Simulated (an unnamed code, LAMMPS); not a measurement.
## Glassy 29TiO2-71Al2O3 (mol %) (137 atoms) under strain

Aim: relax glassy 29TiO2-71Al2O3 (mol %) (137 atoms), then change its volume and shape to read moduli from the stress.

Main program and level: unnamed code; Kohn-Sham DFT, LDA, PAW (set soft_1), plane waves.

**1. Set-up**

The cell holds 137 atoms: 9 Ti, 44 Al and 84 O. Its edges and angles: a = 11.331 Å, b = 11.331 Å, c = 11.331 Å, α = 90.0°, β = 90.0°, γ = 90.0°. 137 atoms (9 Ti, 44 Al, 84 O) placed at random at 3.12 g/cm³, melted at 4000 K for 10 ps at fixed volume with the Morse and Coulomb pair potential with partial charges (Pedone, Malavasi, Menziani, Cormack and Segre, J. Phys. Chem. B 110, 11780 (2006)). Quenched from 4000 K to 300 K at 100 K/ps and fixed volume, held 10 ps at zero pressure.

Limits known from the start: The quench rate of 100 K/ps far exceeds what a furnace or splat quench reaches, so expect more defects and frozen-in strain than in a real sample. The network of bonds at the start is that of the classical potential that made the cell, and needn't be the one that DFT or experiment would give. Sampling is at Γ alone.

**2. Single point at the start**

A single point comes first, to see the forces before anything moves.

Input file input.yaml:

```yaml
crystal:
  lattice:
    - [11.33062, 0.0, 0.0]
    - [0.0, 11.33062, 0.0]
    - [0.0, 0.0, 11.33062]
  atoms:
    - { symbol: Ti, position: [0.17107, 0.92915, 0.43017] }
    - { symbol: Ti, position: [0.82775, 0.66398, 0.03983] }
    - { symbol: Ti, position: [0.37312, 0.63028, 0.19924] }
    - { symbol: Ti, position: [0.22631, 0.96191, 0.09328] }
    - { symbol: Ti, position: [0.12655, 0.8974, 0.84465] }
    - { symbol: Ti, position: [0.9439, 0.03881, 0.63696] }
    - { symbol: Ti, position: [0.56061, 0.28162, 0.88627] }
    - { symbol: Ti, position: [0.89269, 0.59922, 0.33359] }
    - { symbol: Ti, position: [0.01922, 0.63494, 0.86387] }
    - { symbol: Al, position: [0.56906, 0.56757, 0.43521] }
    - { symbol: Al, position: [0.28665, 0.33543, 0.42642] }
    - { symbol: Al, position: [0.70373, 0.91852, 0.0632] }
    - { symbol: Al, position: [0.4903, 0.11952, 0.51142] }
    - { symbol: Al, position: [0.20627, 0.13998, 0.61403] }
    - { symbol: Al, position: [0.91982, 0.01371, 0.04707] }
    - { symbol: Al, position: [0.10907, 0.11348, 0.2705] }
    - { symbol: Al, position: [0.36267, 0.04883, 0.85192] }
    - { symbol: Al, position: [0.68814, 0.73842, 0.29301] }
    - { symbol: Al, position: [0.17645, 0.46291, 0.04394] }
    - { symbol: Al, position: [0.93803, 0.32588, 0.2276] }
    - { symbol: Al, position: [0.79762, 0.1637, 0.40465] }
    - { symbol: Al, position: [0.56541, 0.30409, 0.3449] }
    - { symbol: Al, position: [0.89397, 0.91357, 0.31602] }
    - { symbol: Al, position: [0.08513, 0.22915, 0.06598] }
    - { symbol: Al, position: [0.37694, 0.10039, 0.29136] }
    - { symbol: Al, position: [0.71637, 0.25615, 0.14495] }
    - { symbol: Al, position: [0.31535, 0.57345, 0.54368] }
    - { symbol: Al, position: [0.4712, 0.8581, 0.14853] }
    - { symbol: Al, position: [0.1104, 0.6922, 0.14591] }
    - { symbol: Al, position: [0.51173, 0.10875, 0.07073] }
    - { symbol: Al, position: [0.83106, 0.39671, 0.92526] }
    - { symbol: Al, position: [0.7524, 0.76921, 0.791] }
    [... 99 atom lines left out ...]
    - { symbol: O, position: [0.37905, 0.56803, 0.89798] }
    - { symbol: O, position: [0.81356, 0.07117, 0.72134] }
    - { symbol: O, position: [0.779, 0.01573, 0.34959] }
    - { symbol: O, position: [0.42615, 0.24229, 0.40026] }
    - { symbol: O, position: [0.62937, 0.82757, 0.41755] }
    - { symbol: O, position: [0.61568, 0.23868, 0.02465] }
kpoints:
  mp_grid: { grid: [1, 1, 1] }
hamiltonian:
  xc: lda
  pseudopotentials: { kind: paw, paw: { folder: soft_1 }, xc_functional: pbe }
scf:
  occupations: { method: fixed }
output:
  forces: true
```

Started as:

```console
dft run input.yaml --threads 4 --pin off --max-ram 8192MiB --backend cpu --events-out ev --progress --plain --runs-dir out
```

Numbers of over 12 decimals in the logs are rounded to 6 here.

The program printed:

```text
[...]
Pseudopotentials: kind: paw
Pseudopotential: Ti, paw, valence charge 12, recommended cutoff 420 eV (normal), soft_1/Ti.paw
Pseudopotential: Al, paw, valence charge 3, recommended cutoff 420 eV (normal), soft_1/Al.paw
Pseudopotential: O, paw, valence charge 6, recommended cutoff 420 eV (normal), soft_1/O.paw
[... 3 lines on functional and potentials left out ...]
Crystal: 137 atoms, lattice volume = 1454.658 Å³
Basis set: ecut = 420 eV, 28425 PW (Γ)
Bands: 509, of which v1, the nominal top of the filled ones, is band 372 counted from 1 (371 counted from 0)
Symmetry: 1 space group operations
Space group: P1 (ITA 1), of the structure as read, at distance tolerance 1.1e-4 Å
k-points: 1
[... 10 lines on functional and potentials left out ...]
Initial density: superposition of atomic densities (chi_scale 0.1, normalization cell, long waves kept (reshape's long-wave potential 0.88 eV rms))
Initial wavefunctions: pseudopotential atomic-orbital guess
[...]
SCF iter   1: F=—  HF=-91521.894931 eV  |F-HF|=—  |Δ(HF+E_count)|=         —  Δρ=1.33e-1  dr2=5.61e2  ethr=3.10e-3  ⟨swp⟩=4.0  Hψ=1468  notcnv=0  defer=134
preconditioner: auto → Resta (q_TF=auto, 2.440 Å⁻¹)  ε∞=4.3  [insulator: Δε(μ)=0.029 eV  Ē_g=13.968 eV  n_scr=364 (ndim 8)  ℏωp=25.2 eV  f_vac=0.004  ε∞_Penn≈4.3]
SCF iter   2: F=—  HF=-91486.928364 eV  |F-HF|=—  |Δ(HF+E_count)|=    3.50e1  Δρ=8.56e-2  dr2=1.27e2  ethr=3.10e-3  ⟨swp⟩=3.0  Hψ=1271  notcnv=0  defer=129
SCF iter   3: F=—  HF=-91455.274259 eV  |F-HF|=—  |Δ(HF+E_count)|=    3.17e1  Δρ=4.00e-2  dr2=3.17e1  ethr=3.10e-3  ⟨swp⟩=4.0  Hψ=872  notcnv=0  defer=109
automatic band count: iteration 3 solves 488 bands in place of 509: the levels show a gap, and the empty bands left out lie too high to hold charge; the band table lists the bands solved (type scf.n_extra_bands for more)
SCF iter   4: F=—  HF=-91448.722691 eV  |F-HF|=—  |Δ(HF+E_count)|=    6.55e0  Δρ=3.14e-2  dr2=1.73e1  ethr=3.10e-3  ⟨swp⟩=7.0  Hψ=1397  notcnv=0  defer=114
SCF iter   5: F=—  HF=-91445.938123 eV  |F-HF|=—  |Δ(HF+E_count)|=    2.78e0  Δρ=1.04e-2  dr2=1.42e0  ethr=2.33e-3  ⟨swp⟩=7.0  Hψ=886  notcnv=0  defer=112
[...]
SCF iter  15: F=—  HF=-91445.617073 eV  |F-HF|=—  |Δ(HF+E_count)|=   8.85e-8  Δρ=4.94e-6  dr2=4.07e-7  ethr=1.40e-10  ⟨swp⟩=2.0  Hψ=725  notcnv=0  defer=112
SCF iter  16: F=-91445.617073 eV  HF=-91445.617073 eV  |F-HF|=3.18e-8  |Δ(HF+E_count)|=   1.55e-8  Δρ=2.26e-6  dr2=7.92e-8  ethr=1.34e-11  ⟨swp⟩=2.0  Hψ=1610  notcnv=0
SCF 1 converged in 16 iterations: F = -91445.617073 eV  dr2 = 7.92e-8
[...]
SCF converged after 16 iterations
Free energy (F): -91445.617073 eV
Harris-Foulkes:  -91445.617073 eV  (|F-HF|=3.18e-8)
Internal energy: -91445.617073 eV  (E = F + TS)
E sigma→0 (E₀):  -91445.617073 eV
Fermi energy:    5.971889 eV
--- Per-component energies (eV) ---
[...]
Σ components = -91445.617073   (vs F -91445.617073, Δ=0.00e0)
--- Forces (eV/Å), atoms counted from 1 ---
  atom   1  Ti     0.12627447     1.06246218    -0.58088023
  atom   2  Ti    -0.63622099     0.99065243     0.08082185
  atom   3  Ti    -0.16767898    -0.70381839     1.24161783
  atom   4  Ti    -1.23346303    -0.13767163    -1.37108918
[...]
atom 137  O     -0.63108482    -0.35474381     0.87201045
  max |Σ_I F_I| component: 3.02e-5 eV/Å
```

Wall time 35 s (4 threads of Arm Neoverse V2, shared host); peak memory 1.9 GiB.

The column dr2 measures how far the density is from self-consistency, as an energy; F and HF (Harris–Foulkes) agree once it is small.

The r.m.s. force at the start is 1.0 eV/Å.

**3. Cell and atoms relaxed**

The cell is relaxed with the atoms, since the starting lattice needn't suit this functional.

Input file input.yaml:

```yaml
crystal:
  lattice:
    - [11.33062, 0.0, 0.0]
    - [0.0, 11.33062, 0.0]
    - [0.0, 0.0, 11.33062]
  atoms:
    [... the 137 atom lines of step 2 ...]
kpoints:
  mp_grid: { grid: [1, 1, 1] }
hamiltonian:
  xc: lda
  pseudopotentials: { kind: paw, paw: { folder: soft_1 }, xc_functional: pbe }
scf:
  occupations: { method: fixed }
output:
  forces: true
relax:
  f_tol: 0.05
  max_steps: 150
  cell: {}
```

The program printed:

```text
[...]
Crystal: 137 atoms, lattice volume = 1454.658 Å³
Basis set: ecut = 420 eV, 28425 PW (Γ)
Bands: 509, of which v1, the nominal top of the filled ones, is band 372 counted from 1 (371 counted from 0)
Symmetry: 1 space group operations
[...]
k-points: 1
[...]
SCF iter   1: F=—  HF=-91521.894931 eV  |F-HF|=—  |Δ(HF+E_count)|=         —  Δρ=1.33e-1  dr2=5.61e2  ethr=3.10e-3  ⟨swp⟩=4.0  Hψ=1468  notcnv=0  defer=134
[...]
SCF iter  16: F=-91445.617073 eV  HF=-91445.617073 eV  |F-HF|=3.18e-8  |Δ(HF+E_count)|=   1.55e-8  Δρ=2.26e-6  dr2=7.92e-8  ethr=1.34e-11  ⟨swp⟩=2.0  Hψ=1610  notcnv=0
SCF 1 converged in 16 iterations: F = -91445.617073 eV  dr2 = 7.92e-8
[...]
relax step   1: F+E_penalty+E_count = -91445.61707273 eV  Δ(F+E_penalty+E_count) = +0.000e0 eV  max|allowed force component| = 3.688e0 eV/Å  Δτ_max = 0.0000 Å  P = +0.853 GPa  Ω = 1454.658 Å³  (16 SCF iters, dr2 threshold 1.00e-7 eV, accepted)
[... from here on, the SCF cycles and remarks between the steps are left out ...]
relax step   2: F+E_penalty+E_count = -91450.85821017 eV  Δ(F+E_penalty+E_count) = -5.241e0 eV  max|allowed force component| = 2.421e0 eV/Å  Δτ_max = 0.1697 Å  P = +0.189 GPa  Ω = 1451.853 Å³  energy of the carried Pulay correction = +1.006e-2 eV  (9 SCF iters, dr2 threshold 1.37e-5 eV, accepted)
relax step   3: F+E_penalty+E_count = -91454.22442761 eV  Δ(F+E_penalty+E_count) = -3.366e0 eV  max|allowed force component| = 7.912e-1 eV/Å  Δτ_max = 0.1556 Å  P = +0.501 GPa  Ω = 1441.628 Å³  energy of the carried Pulay correction = +4.691e-2 eV  (9 SCF iters, dr2 threshold 1.37e-5 eV, accepted)
relax step   4: F+E_penalty+E_count = -91455.13692100 eV  Δ(F+E_penalty+E_count) = -9.125e-1 eV  max|allowed force component| = 4.020e-1 eV/Å  Δτ_max = 0.2000 Å  P = +0.132 GPa  Ω = 1440.231 Å³  energy of the carried Pulay correction = +5.197e-2 eV  (9 SCF iters, dr2 threshold 1.37e-5 eV, accepted)
relax step   5: F+E_penalty+E_count = -91455.68996974 eV  Δ(F+E_penalty+E_count) = -5.530e-1 eV  max|allowed force component| = 2.962e-1 eV/Å  Δτ_max = 0.2000 Å  P = +0.057 GPa  Ω = 1433.732 Å³  energy of the carried Pulay correction = +7.555e-2 eV  (9 SCF iters, dr2 threshold 1.01e-5 eV, accepted)
relax step   6: F+E_penalty+E_count = -91455.86504154 eV  Δ(F+E_penalty+E_count) = -1.751e-1 eV  max|allowed force component| = 2.740e-1 eV/Å  Δτ_max = 0.2000 Å  P = +0.133 GPa  Ω = 1427.250 Å³  energy of the carried Pulay correction = +9.917e-2 eV  (9 SCF iters, dr2 threshold 5.48e-6 eV, accepted)
relax step   7: F+E_penalty+E_count = -91455.89630910 eV  Δ(F+E_penalty+E_count) = -3.127e-2 eV  max|allowed force component| = 3.008e-1 eV/Å  Δτ_max = 0.0962 Å  P = -0.228 GPa  Ω = 1426.379 Å³  energy of the carried Pulay correction = +1.024e-1 eV  (8 SCF iters, dr2 threshold 4.69e-6 eV, accepted)
relax step   8: F+E_penalty+E_count = -91456.06990128 eV  Δ(F+E_penalty+E_count) = -1.736e-1 eV  max|allowed force component| = 3.543e-1 eV/Å  Δτ_max = 0.2000 Å  P = +0.049 GPa  Ω = 1419.792 Å³  energy of the carried Pulay correction = +1.265e-1 eV  (9 SCF iters, dr2 threshold 5.65e-6 eV, accepted)
relax step   9: F+E_penalty+E_count = -91456.24753901 eV  Δ(F+E_penalty+E_count) = -1.776e-1 eV  max|allowed force component| = 3.577e-1 eV/Å  Δτ_max = 0.2000 Å  P = +0.070 GPa  Ω = 1418.398 Å³  energy of the carried Pulay correction = +1.316e-1 eV  (9 SCF iters, dr2 threshold 7.85e-6 eV, accepted)
relax step  10: F+E_penalty+E_count = -91456.29765308 eV  Δ(F+E_penalty+E_count) = -5.011e-2 eV  max|allowed force component| = 5.058e-1 eV/Å  Δτ_max = 0.0616 Å  P = +0.132 GPa  Ω = 1417.554 Å³  energy of the carried Pulay correction = +1.347e-1 eV  (8 SCF iters, dr2 threshold 8.00e-6 eV, accepted)
relax step  11: F+E_penalty+E_count = -91456.26263018 eV  Δ(F+E_penalty+E_count) = +3.502e-2 eV  max|allowed force component| = 4.790e-1 eV/Å  Δτ_max = 0.1455 Å  P = -0.249 GPa  Ω = 1420.887 Å³  energy of the carried Pulay correction = +1.225e-1 eV  (8 SCF iters, dr2 threshold 1.37e-5 eV, rejected (line search))
relax step  12: F+E_penalty+E_count = -91456.36401222 eV  Δ(F+E_penalty+E_count) = -6.636e-2 eV  max|allowed force component| = 1.096e-1 eV/Å  Δτ_max = 0.0728 Å  P = +0.035 GPa  Ω = 1418.485 Å³  energy of the carried Pulay correction = +1.313e-1 eV  (14 SCF iters, accepted)
relax step  13: F+E_penalty+E_count = -91456.38209647 eV  Δ(F+E_penalty+E_count) = -1.808e-2 eV  max|allowed force component| = 9.935e-2 eV/Å  Δτ_max = 0.1000 Å  P = -0.013 GPa  Ω = 1419.868 Å³  energy of the carried Pulay correction = +1.262e-1 eV  (9 SCF iters, dr2 threshold 7.51e-7 eV, accepted)
relax step  14: F+E_penalty+E_count = -91456.36329986 eV  Δ(F+E_penalty+E_count) = +1.880e-2 eV  max|allowed force component| = 1.513e-1 eV/Å  Δτ_max = 0.1500 Å  P = -0.031 GPa  Ω = 1422.381 Å³  energy of the carried Pulay correction = +1.170e-1 eV  (10 SCF iters, dr2 threshold 6.17e-7 eV, rejected (line search))
[...]
relax step  22: F+E_penalty+E_count = -91456.53647442 eV  Δ(F+E_penalty+E_count) = -7.445e-2 eV  max|allowed force component| = 1.057e-1 eV/Å  Δτ_max = 0.2000 Å  P = -0.035 GPa  Ω = 1418.450 Å³  energy of the carried Pulay correction = +1.154e-2 eV  (8 SCF iters, dr2 threshold 6.93e-6 eV, accepted)
relax step  23: F+E_penalty+E_count = -91456.58909821 eV  Δ(F+E_penalty+E_count) = -5.262e-2 eV  max|allowed force component| = 9.858e-2 eV/Å  Δτ_max = 0.2000 Å  P = +0.095 GPa  Ω = 1414.556 Å³  energy of the carried Pulay correction = +2.589e-2 eV  (10 SCF iters, dr2 threshold 6.99e-7 eV, accepted)
relax step  24: F+E_penalty+E_count = -91456.61070756 eV  Δ(F+E_penalty+E_count) = -2.161e-2 eV  max|allowed force component| = 7.073e-2 eV/Å  Δτ_max = 0.2000 Å  P = -0.020 GPa  Ω = 1414.939 Å³  energy of the carried Pulay correction = +2.434e-2 eV  (9 SCF iters, dr2 threshold 6.07e-7 eV, accepted)
relax step  25: F+E_penalty+E_count = -91456.61173367 eV  Δ(F+E_penalty+E_count) = -1.026e-3 eV  max|allowed force component| = 1.603e-1 eV/Å  Δτ_max = 0.0247 Å  P = -0.035 GPa  Ω = 1414.580 Å³  energy of the carried Pulay correction = +2.569e-2 eV  (9 SCF iters, dr2 threshold 3.13e-7 eV, rejected (line search))
relax step  26: F+E_penalty+E_count = -91456.61585831 eV  Δ(F+E_penalty+E_count) = -5.151e-3 eV  max|allowed force component| = 7.065e-2 eV/Å  Δτ_max = 0.0122 Å  P = +0.035 GPa  Ω = 1414.601 Å³  energy of the carried Pulay correction = +2.562e-2 eV  (12 SCF iters, accepted)
relax step  27: F+E_penalty+E_count = -91456.62107725 eV  Δ(F+E_penalty+E_count) = -5.219e-3 eV  max|allowed force component| = 8.713e-2 eV/Å  Δτ_max = 0.1000 Å  P = +0.025 GPa  Ω = 1413.708 Å³  energy of the carried Pulay correction = +2.899e-2 eV  (9 SCF iters, dr2 threshold 3.12e-7 eV, accepted)
relax step  28: F+E_penalty+E_count = -91456.62131402 eV  Δ(F+E_penalty+E_count) = -2.368e-4 eV  max|allowed force component| = 5.465e-2 eV/Å  Δτ_max = 0.0317 Å  P = -0.024 GPa  Ω = 1414.062 Å³  energy of the carried Pulay correction = +2.766e-2 eV  (8 SCF iters, dr2 threshold 4.74e-7 eV, accepted)
relax step  29: F+E_penalty+E_count = -91456.62095927 eV  Δ(F+E_penalty+E_count) = +3.548e-4 eV  max|allowed force component| = 5.364e-2 eV/Å  Δτ_max = 0.0375 Å  P = -0.032 GPa  Ω = 1414.190 Å³  energy of the carried Pulay correction = +2.722e-2 eV  (9 SCF iters, dr2 threshold 1.87e-7 eV, accepted)
relax step  30: F+E_penalty+E_count = -91456.62423929 eV  Δ(F+E_penalty+E_count) = -3.280e-3 eV  max|allowed force component| = 2.351e-2 eV/Å  Δτ_max = 0.0208 Å  P = +0.033 GPa  Ω = 1413.742 Å³  energy of the carried Pulay correction = +2.886e-2 eV  (8 SCF iters, dr2 threshold 1.80e-7 eV, accepted)
relax step  31: F+E_penalty+E_count = -91456.60157407 eV  Δ(F+E_penalty+E_count) = +2.267e-2 eV  max|allowed force component| = 2.369e-2 eV/Å  Δτ_max = 0.0000 Å  P = +0.013 GPa  Ω = 1413.742 Å³  stress off target by 1.05e-1 GPa  SCF on the basis re-selected at this cell (its energy is not comparable with the rows above)  (7 SCF iters)
relax step  32: F+E_penalty+E_count = -91456.60182059 eV  Δ(F+E_penalty+E_count) = -2.465e-4 eV  max|allowed force component| = 1.395e-2 eV/Å  Δτ_max = 0.0140 Å  P = -0.005 GPa  Ω = 1413.873 Å³  energy of the carried Pulay correction = -5.228e-4 eV  (9 SCF iters, dr2 threshold 2.75e-8 eV, accepted)
relax step  33: F+E_penalty+E_count = -91456.60300018 eV  Δ(F+E_penalty+E_count) = -1.180e-3 eV  max|allowed force component| = 1.400e-2 eV/Å  Δτ_max = 0.0000 Å  P = -0.004 GPa  Ω = 1413.873 Å³  stress off target by 1.53e-2 GPa  SCF on the basis re-selected at this cell (its energy is not comparable with the rows above)  (5 SCF iters)
basis re-selected at this cell: Δ(F+E_penalty+E_count) = -1.180e-3 eV, ΔP = +0.000 GPa vs the last step (what re-selecting the basis moved, of the pressure what is left beyond the Pulay correction that the steps carried, after the strain that the cell walked since its last selection, [...]
SCF converged after 5 iterations
Free energy (F): -91456.603000 eV
[...]
Internal energy: -91456.603000 eV  (E = F + TS)
E sigma→0 (E₀):  -91456.603000 eV
Fermi energy:    6.004200 eV
[...]
--- Forces (eV/Å), atoms counted from 1 ---
  atom   1  Ti     0.00169400     0.00339097    -0.00829349
  atom   2  Ti    -0.00033282     0.00175139     0.00658568
  atom   3  Ti     0.00263643    -0.00643152    -0.00095584
  atom   4  Ti     0.00565636     0.00947698    -0.00060797
  atom   5  Ti     0.01076021    -0.00451861    -0.00322477
  atom   6  Ti     0.00803432    -0.00997933     0.00118886
  atom   7  Ti    -0.00725824     0.00451089     0.00438487
  atom   8  Ti    -0.00360911     0.00090499    -0.00298326
  atom   9  Ti    -0.00834274    -0.00792015    -0.00107353
  atom  10  Al    -0.00389804    -0.00210213    -0.00310929
  atom  11  Al    -0.00191180    -0.00205630     0.00036680
  atom  12  Al     0.00002430     0.00053410    -0.00204286
  atom  13  Al    -0.00199769     0.00004919    -0.00432952
  atom  14  Al     0.00259854     0.00139412     0.00045882
[...]
atom 136  O      0.00258759     0.00091081     0.00005289
  atom 137  O      0.00143419     0.00164614     0.00364877
  max |Σ_I F_I| component: 1.05e-4 eV/Å
--- Stress (GPa, compression-positive) ---
       -0.001654      -0.000157      -0.003715
       -0.000157      -0.002991      -0.008921
       -0.003715      -0.008920      -0.007806
  P = ⅓ Tr σ = -0.0042 GPa (-0.042 kbar)
--- Relaxed structure (30 steps of the walk, 27 accepted, 3 SCFs on fresh bases) ---
  F+E_penalty+E_count = -91456.60300018 eV   max|allowed force component| = 1.400e-2 eV/Å   (the final SCF, on the basis selected at the relaxed cell)
  cell:  # Å, volume = 1413.8727 Å³
    - [10.830559, -0.138830, -0.209982]
    - [-0.138830, 11.300830, 0.066015]
    - [-0.209982, 0.066015, 11.558030]
  atoms:
    - { symbol: Ti, position: [0.171650, 0.939678, 0.449388] }
    - { symbol: Ti, position: [0.786079, 0.662502, 0.026833] }
    - { symbol: Ti, position: [0.364840, 0.642334, 0.211448] }
    - { symbol: Ti, position: [0.214396, 0.964155, 0.076153] }
[...]
- { symbol: O, position: [0.604045, 0.239970, 0.020713] }
```

The job ended after 12 min (4 threads; peak memory 1.9 GiB).

The relaxation converged after 30 steps, with a largest force component of 0.014 eV/Å.

[end of part 1 of 3]

[Logs are printed without paths, hosts, clocks, repeated set-up lines and the standing remarks that a program may print on its own settings, such as how far it seeks lower states.]

[Hosts, paths, dates, database ids (printed as entryN), source tags and the programs' standing remarks are cut or masked in the printed files.]
